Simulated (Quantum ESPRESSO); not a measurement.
# Bands by layer and vacuum level of the (311) face of fcc Al (9-atom slab), part 2 of 9

Wanted: the bands by layer, the work function or ionisation potential, and valence spectra of the (311) face of fcc Al (9-atom slab).

Quantum ESPRESSO 7.5; DFT, PBEsol, plane waves, ultrasoft GBRV pseudopotentials, scalar-relativistic.

So far. Step 2 (Projected DOS and spectra): At the Fermi level the DOS is 0.45 states/eV a cell, and on the broadened curves Al 3p holds 59 % of the total there.

### Step 3. Relaxing the atoms

System of this step: Al. The cell holds 9 atoms: 9 Al. Cell: a = 2.864 Å, b = 6.403 Å, c = 25.768 Å, α = 90.0°, β = 90.0°, γ = 132.1°. It derives from Al. How the cell was made: stoichiometric; both faces alike. Regions: L1, 1 atom (1 Al); L2, 1 atom (1 Al); L3, 1 atom (1 Al); mid, 3 atoms (3 Al); rest, 3 atoms (3 Al). Vacuum lies along c.

Levels and vacuum steps follow bond lengths, so the atoms are relaxed first. 3 atoms are held to stand for the bulk.

Contents of relax.in:

```
&control
  calculation = 'relax'
  prefix = 'pes'
  outdir = './tmp'
  pseudo_dir = './pp'
  tprnfor = .true.
  nstep = 45
  forc_conv_thr = 0.00117
/
&system
  ibrav = 0
  nat = 9
  ntyp = 1
  ecutwfc = 40.0
  ecutrho = 200.0
  occupations = 'smearing'
  nbnd = 23
  smearing = 'fd'
  degauss = 0.00367
/
&electrons
  conv_thr = 9e-09
  mixing_beta = 0.3
  electron_maxstep = 120
  mixing_mode = 'local-TF'
/
&ions
/
ATOMIC_SPECIES
Al 26.9815 al_pbesol_v1.uspp.F.UPF
CELL_PARAMETERS angstrom
 2.863506692 0.000000000 0.000000000
 -4.295260038 4.748588641 0.000000000
 0.000000000 0.000000000 25.768026849
ATOMIC_POSITIONS crystal
Al 0.636363636 0.757575758 0.689537734
Al 0.454545455 0.303030303 0.642153301
Al 0.272727273 0.848484848 0.594768867
Al 0.090909091 0.393939394 0.547384434 0 0 0
Al 0.909090909 0.939393939 0.500000000 0 0 0
Al 0.727272727 0.484848485 0.452615566 0 0 0
Al 0.545454545 0.030303030 0.405231133
Al 0.363636364 0.575757576 0.357846699
Al 0.181818182 0.121212121 0.310462266
K_POINTS automatic
14 14 1 0 0 0
```

Command:

```
OMP_NUM_THREADS=1 mpirun -n 8 pw.x -nk 8 -in relax.in > relax.out
```

The program printed:

```text
[banner, memory and clock lines left out]
Program PWSCF v.7.5 starts

          URL

     Message from routine setup:
     using ibrav=0 with symmetry is DISCOURAGED, use correct ibrav instead

     G-vector sticks info

     bravais-lattice index     =            0
     lattice parameter (alat)  =       5.4112  a.u.
     unit-cell volume          =    2364.5065 (a.u.)^3
     number of atoms/cell      =            9
     number of atomic types    =            1
     number of electrons       =        27.00
     number of Kohn-Sham states=           23
     kinetic-energy cutoff     =      40.0000  Ry
     charge density cutoff     =     200.0000  Ry
     scf convergence threshold =      9.0E-09
     mixing beta               =       0.3000
     number of iterations used =            8  local-TF  mixing
     energy convergence thresh.=      1.0E-04
     force convergence thresh. =      1.2E-03
     Exchange-correlation= SLA  PW   PSX  PSC
                           (   1   4  10   8   0   0   0)
     nstep                     =           45

     celldm(1)=   5.411243  celldm(2)=   0.000000  celldm(3)=   0.000000
     celldm(4)=   0.000000  celldm(5)=   0.000000  celldm(6)=   0.000000

     crystal axes: (cart. coord. in units of alat)
               a(1) = (   1.000000   0.000000   0.000000 )
               a(2) = (  -1.500000   1.658312   0.000000 )
               a(3) = (   0.000000   0.000000   8.998766 )

     reciprocal axes: (cart. coord. in units 2 pi/alat)
               b(1) = (  1.000000  0.904534 -0.000000 )
               b(2) = (  0.000000  0.603023  0.000000 )
               b(3) = (  0.000000 -0.000000  0.111126 )

     PseudoPot. # 1 for Al read from file:
     ./pp/al_pbesol_v1.uspp.F.UPF
     Pseudo is Ultrasoft + core correction, Zval =  3.0
     Generated by new atomic code, or converted to UPF format
     Using radial grid of  893 points,  3 beta functions with:
                l(1) =   0
                l(2) =   1
                l(3) =   2
     Q(r) pseudized with  8 coefficients,  rinner =    0.900   0.900   0.900
                                                       0.900   0.900

     atomic species   valence    mass     pseudopotential
     Al                3.00    26.98150     Al( 1.00)

      2 Sym. Ops. (no inversion) found

   Cartesian axes

     site n.     atom                  positions (alat units)
         1        Al     tau(   1) = (  -0.5000000   1.2562973   6.2049888  )
         2        Al     tau(   2) = (   0.0000000   0.5025189   5.7785873  )
         3        Al     tau(   3) = (  -1.0000000   1.4070529   5.3521859  )
         4        Al     tau(   4) = (  -0.5000000   0.6532746   4.9257845  )
         5        Al     tau(   5) = (  -0.5000000   1.5578086   4.4993830  )
         6        Al     tau(   6) = (  -0.0000000   0.8040303   4.0729816  )
         7        Al     tau(   7) = (   0.5000000   0.0502519   3.6465802  )
         8        Al     tau(   8) = (  -0.5000000   0.9547859   3.2201787  )
         9        Al     tau(   9) = (   0.0000000   0.2010076   2.7937773  )

     number of k points=    57  Fermi-Dirac smearing, width (Ry)=  0.0037
                       cart. coord. in units 2pi/alat
        k(    1) = (   0.0000000   0.0000000   0.0000000), wk =   0.0102041
        k(    2) = (   0.0000000   0.0430730   0.0000000), wk =   0.0204082
        k(    3) = (   0.0000000   0.0861461   0.0000000), wk =   0.0204082
        k(    4) = (   0.0000000   0.1292191   0.0000000), wk =   0.0204082
        k(    5) = (   0.0000000   0.1722922   0.0000000), wk =   0.0204082
        k(    6) = (   0.0000000   0.2153652   0.0000000), wk =   0.0204082
        k(    7) = (   0.0000000   0.2584383   0.0000000), wk =   0.0204082
        k(    8) = (   0.0000000  -0.3015113   0.0000000), wk =   0.0102041
        k(    9) = (   0.0714286   0.0646096   0.0000000), wk =   0.0408163
        k(   10) = (   0.0714286   0.1076826   0.0000000), wk =   0.0408163
        k(   11) = (   0.0714286   0.1507557   0.0000000), wk =   0.0408163
        k(   12) = (   0.0714286   0.1938287   0.0000000), wk =   0.0408163
        k(   13) = (   0.0714286   0.2369018   0.0000000), wk =   0.0408163
        k(   14) = (   0.0714286   0.2799748   0.0000000), wk =   0.0408163
        k(   15) = (   0.0714286  -0.0215365   0.0000000), wk =   0.0408163
        k(   16) = (   0.1428571   0.1292191   0.0000000), wk =   0.0408163
[...]
k(   50) = (   0.4285714   0.5599496   0.0000000), wk =   0.0408163
        k(   51) = (   0.4285714   0.6030227   0.0000000), wk =   0.0204082
        k(   52) = (   0.4285714   0.2584383   0.0000000), wk =   0.0408163
        k(   53) = (   0.4285714   0.3015113   0.0000000), wk =   0.0204082
        k(   54) = (  -0.5000000  -0.4522670   0.0000000), wk =   0.0204082
        k(   55) = (  -0.5000000  -0.4091940   0.0000000), wk =   0.0408163
        k(   56) = (  -0.5000000  -0.3661209   0.0000000), wk =   0.0408163
        k(   57) = (  -0.5000000  -0.3230479   0.0000000), wk =   0.0408163

     Dense  grid:   112915 G-vectors     FFT dimensions: (  25,  60, 225)

     Smooth grid:    80763 G-vectors     FFT dimensions: (  24,  50, 200)

     Initial potential from superposition of free atoms

     starting charge      26.9788, renormalised to      27.0000

     negative rho (up, down):  2.770E-04 0.000E+00
     Starting wfcs are   36 randomized atomic wfcs

     per-process dynamical memory:   111.9 Mb

     Self-consistent Calculation

     iteration #  1     ecut=    40.00 Ry     beta= 0.30
     Davidson diagonalization with overlap
     ethr =  1.00E-02,  avg # of iterations =  3.2

     negative rho (up, down):  2.266E-05 0.000E+00

     total energy              =     -59.87895089 Ry
     estimated scf accuracy    <       0.85299639 Ry

     iteration #  2     ecut=    40.00 Ry     beta= 0.30
     Davidson diagonalization with overlap
     ethr =  3.16E-03,  avg # of iterations =  1.0

     negative rho (up, down):  6.561E-06 0.000E+00

     total energy              =     -59.80243540 Ry
     estimated scf accuracy    <       0.52523641 Ry

     iteration #  3     ecut=    40.00 Ry     beta= 0.30
     Davidson diagonalization with overlap
     ethr =  1.95E-03,  avg # of iterations =  1.2

     total energy              =     -59.83626780 Ry
     estimated scf accuracy    <       0.01831605 Ry

     iteration #  4     ecut=    40.00 Ry     beta= 0.30
     Davidson diagonalization with overlap
     ethr =  6.78E-05,  avg # of iterations =  7.9

     negative rho (up, down):  6.022E-04 0.000E+00

[...]
[... cut ...]
        k = 0.2143-0.0646 0.0000 ( 10130 PWs)   bands (ev):

[...]
k = 0.2143-0.0215 0.0000 ( 10138 PWs)   bands (ev):

[...]
k = 0.2857-0.0431 0.0000 ( 10123 PWs)   bands (ev):

[...]
k = 0.2857-0.0000 0.0000 ( 10127 PWs)   bands (ev):

[...]
k =-0.5000-0.4523 0.0000 ( 10042 PWs)   bands (ev):

[...]
k =-0.5000-0.4092 0.0000 ( 10033 PWs)   bands (ev):

[...]
k =-0.5000-0.3661 0.0000 ( 10045 PWs)   bands (ev):

[...]
k =-0.5000-0.3230 0.0000 ( 10037 PWs)   bands (ev):

[...]
the Fermi energy is     0.8698 ev

!    total energy              =     -59.83546762 Ry
[...]
smearing contrib. (-TS)   =      -0.00235597 Ry
     internal energy E=F+TS    =     -59.83311166 Ry

     The total energy is F=E-TS. E is the sum of the following terms:
     one-electron contribution =    -471.11240566 Ry
     hartree contribution      =     242.15191185 Ry
     xc contribution           =     -37.84492608 Ry
     ewald contribution        =     206.97230823 Ry

     convergence has been achieved in  10 iterations

[...]
Forces acting on atoms (cartesian axes, Ry/au):

[...]
atom    2 type  1   force =     0.00000000   -0.00109681    0.00206511
     atom    3 type  1   force =     0.00000000    0.00031270   -0.00139123
     atom    4 type  1   force =     0.00000000   -0.00068432    0.00113300
     atom    5 type  1   force =     0.00000000    0.00000102    0.00000030
     atom    6 type  1   force =     0.00000000    0.00068318   -0.00113345
     atom    7 type  1   force =     0.00000000   -0.00031291    0.00139113
     atom    8 type  1   force =     0.00000000    0.00109654   -0.00206518
     atom    9 type  1   force =     0.00000000   -0.00103523    0.00274231

     Total force =     0.005673     Total SCF correction =     0.000004
     Energy error            =      3.6E-04 Ry
     Gradient error          =      2.7E-03 Ry/Bohr

     number of scf cycles    =   6
     number of bfgs steps    =   5

     energy             old  =     -59.8351093190 Ry
     energy             new  =     -59.8354676246 Ry

     CASE: energy            _new < energy            _old

     new trust radius        =       0.0396537287 bohr
     new conv_thr            =       0.0000000002 Ry

ATOMIC_POSITIONS (crystal)
Al               0.6351739027        0.7567826024        0.6874650842
Al               0.4561406141        0.3040937424        0.6444085505
Al               0.2718087428        0.8478724945        0.5936673566
Al               0.0909090910        0.3939393940        0.5473844340    0   0   0
Al               0.9090909090        0.9393939390        0.5000000000    0   0   0
Al               0.7272727270        0.4848484850        0.4526155660    0   0   0
Al               0.5463680872        0.0309120582        0.4063326309
Al               0.3620420746        0.5746947164        0.3555914426
Al               0.1830106747        0.1220071161        0.3125349833

     XML data file
     NEW-OLD atomic charge density approx. for the potential

[...]
per-process dynamical memory:   113.6 Mb

     Self-consistent Calculation

[...]
total energy              =     -59.83571347 Ry
     estimated scf accuracy    <       0.00015177 Ry

     iteration #  2     ecut=    40.00 Ry     beta= 0.30
     Davidson diagonalization with overlap
     ethr =  5.62E-07,  avg # of iterations =  1.1

     negative rho (up, down):  3.531E-04 0.000E+00

     total energy              =     -59.83568417 Ry
     estimated scf accuracy    <       0.00008957 Ry

     iteration #  3     ecut=    40.00 Ry     beta= 0.30
     Davidson diagonalization with overlap
     ethr =  3.32E-07,  avg # of iterations =  1.6

     negative rho (up, down):  3.426E-04 0.000E+00

     total energy              =     -59.83569766 Ry
     estimated scf accuracy    <       0.00000301 Ry

     iteration #  4     ecut=    40.00 Ry     beta= 0.30
     Davidson diagonalization with overlap
     ethr =  1.11E-08,  avg # of iterations =  2.1

     negative rho (up, down):  3.338E-04 0.000E+00

     total energy              =     -59.83569800 Ry
     estimated scf accuracy    <       0.00000111 Ry

     iteration #  5     ecut=    40.00 Ry     beta= 0.30
     Davidson diagonalization with overlap
     ethr =  4.10E-09,  avg # of iterations =  1.2

     negative rho (up, down):  3.343E-04 0.000E+00

     total energy              =     -59.83569809 Ry
     estimated scf accuracy    <       0.00000006 Ry

     iteration #  6     ecut=    40.00 Ry     beta= 0.30
     Davidson diagonalization with overlap
     ethr =  2.26E-10,  avg # of iterations =  3.2

     negative rho (up, down):  3.308E-04 0.000E+00

     total energy              =     -59.83569811 Ry
     estimated scf accuracy    <       0.00000004 Ry

     iteration #  7     ecut=    40.00 Ry     beta= 0.30
     Davidson diagonalization with overlap
     ethr =  1.39E-10,  avg # of iterations =  1.4

     negative rho (up, down):  3.293E-04 0.000E+00

     total energy              =     -59.83569812 Ry
     estimated scf accuracy    <          2.6E-09 Ry

     iteration #  8     ecut=    40.00 Ry     beta= 0.30
     Davidson diagonalization with overlap
     ethr =  9.59E-12,  avg # of iterations =  2.4

     negative rho (up, down):  3.284E-04 0.000E+00

     total energy              =     -59.83569812 Ry
     estimated scf accuracy    <          6.9E-10 Ry

     iteration #  9     ecut=    40.00 Ry     beta= 0.30
     Davidson diagonalization with overlap
     ethr =  2.56E-12,  avg # of iterations =  1.2

     negative rho (up, down):  3.274E-04 0.000E+00

     End of self-consistent calculation

[...]
k = 0.0000-0.3015 0.0000 ( 10104 PWs)   bands (ev):

[...]
k = 0.0714 0.1938 0.0000 ( 10139 PWs)   bands (ev):

[...]
k = 0.0714 0.2369 0.0000 ( 10110 PWs)   bands (ev):

[...]
3.9795   4.2058   4.8583   5.0244   5.6065   5.7086   6.0086

          k = 0.0714 0.2800 0.0000 ( 10112 PWs)   bands (ev):

[...]
4.2460   4.5860   4.7111   4.8391   5.3471   5.6232   5.9475

          k = 0.0714-0.0215 0.0000 ( 10155 PWs)   bands (ev):

[...]
2.4902   3.2718   4.2393   4.4405   5.0369   5.3552   5.4843

          k = 0.1429 0.1292 0.0000 ( 10155 PWs)   bands (ev):

[...]
2.9609   3.0964   4.0645   4.1172   4.8312   5.0207   5.2896

          k = 0.1429 0.1723 0.0000 ( 10131 PWs)   bands (ev):

[...]
-2.2591  -1.3212  -0.3611   0.6655   0.8544   1.6100   2.3134   2.5961
     2.9785   3.2907   3.9655   4.4861   4.7451   5.0554   5.2958

          k = 0.1429 0.2154 0.0000 ( 10121 PWs)   bands (ev):

    -8.7599  -7.9342  -6.8998  -6.7426  -6.0144  -5.2458  -4.5540  -3.4574
    -2.5150  -1.3612  -0.6228   0.5625   1.9392   2.0614   2.6067   2.8024
     3.0715   3.6984   4.1726   4.3914   4.8749   5.2576   5.8657

          k = 0.1429 0.2584 0.0000 ( 10100 PWs)   bands (ev):

    -8.3979  -7.6269  -7.4074  -6.7255  -6.2338  -5.4916  -4.5146  -3.7815
    -2.3872  -1.6755  -0.5631   0.3751   2.0727   2.6709   2.7663   3.0601
     3.4809   4.1474   4.3386   4.8437   4.9614   5.3425   5.7775

          k = 0.1429 0.3015 0.0000 ( 10092 PWs)   bands (ev):

    -8.0086  -7.9369  -7.1743  -7.1107  -5.9299  -5.8714  -4.2634  -4.0993
    -2.1422  -1.9837  -0.4776   0.2604   2.1376   2.5980   2.7434   3.3500
     4.0751   4.3762   4.5454   4.7837   4.9809   5.4604   5.5295

          k = 0.1429-0.0861 0.0000 ( 10144 PWs)   bands (ev):

    -9.4564  -8.6167  -7.3734  -5.7020  -4.8427  -4.1084  -3.5631  -2.8041
    -1.6004  -1.2336  -1.
```

Run time: 6.6 min. Hardware: 8 MPI ranks of Arm Neoverse V2, shared host.

Relaxation path:

| step | energy less that of the first step (eV) | largest force (eV/Å) |
| --- | --- | --- |
| 1 | 0.0000 | 0.1831 |
| 2 | -0.0026 | 0.1688 |
| 3 | -0.0052 | 0.1534 |
| 4 | -0.0088 | 0.1312 |
| 5 | -0.0133 | 0.1020 |
| 6 | -0.0182 | 0.0754 |
| 7 | -0.0213 | 0.0597 |
| 8 | -0.0216 | 0.0621 |
| 9 | -0.0220 | 0.0634 |
| 10 | -0.0224 | 0.0633 |

The atoms that moved most (Å):

| atom | dx | dy | dz | length |
| --- | --- | --- | --- | --- |
| Al9 | 0.000 | -0.003 | 0.063 | 0.063 |
| Al1 | 0.000 | 0.003 | -0.063 | 0.063 |
| Al2 | 0.000 | -0.001 | 0.062 | 0.062 |
| Al8 | 0.000 | 0.001 | -0.062 | 0.062 |
| Al3 | 0.000 | -0.002 | -0.033 | 0.033 |
| Al7 | 0.000 | 0.002 | 0.033 | 0.033 |

Numbers from this step:

```
free energy  : -814.1072 eV
Fermi energy : 0.8552 eV
```

The relaxation ends 2.5 meV an atom lower, with a reported largest force of 0.063 eV/Å.

(Part 2 of 9 ends here.)

[Logs are printed without paths, hosts, clocks, repeated set-up lines and the standing remarks that a program may print on its own settings, such as how far it seeks lower states.]

[Hosts, paths, dates, database ids (printed as entryN), source tags and the programs' standing remarks are cut or masked in the printed files.]

[Maps of the electrostatic potential energy from the unnamed code leave out the sawtooth potential of an applied field or a dipole correction, so their vacuum need not be flat; work functions include it.]
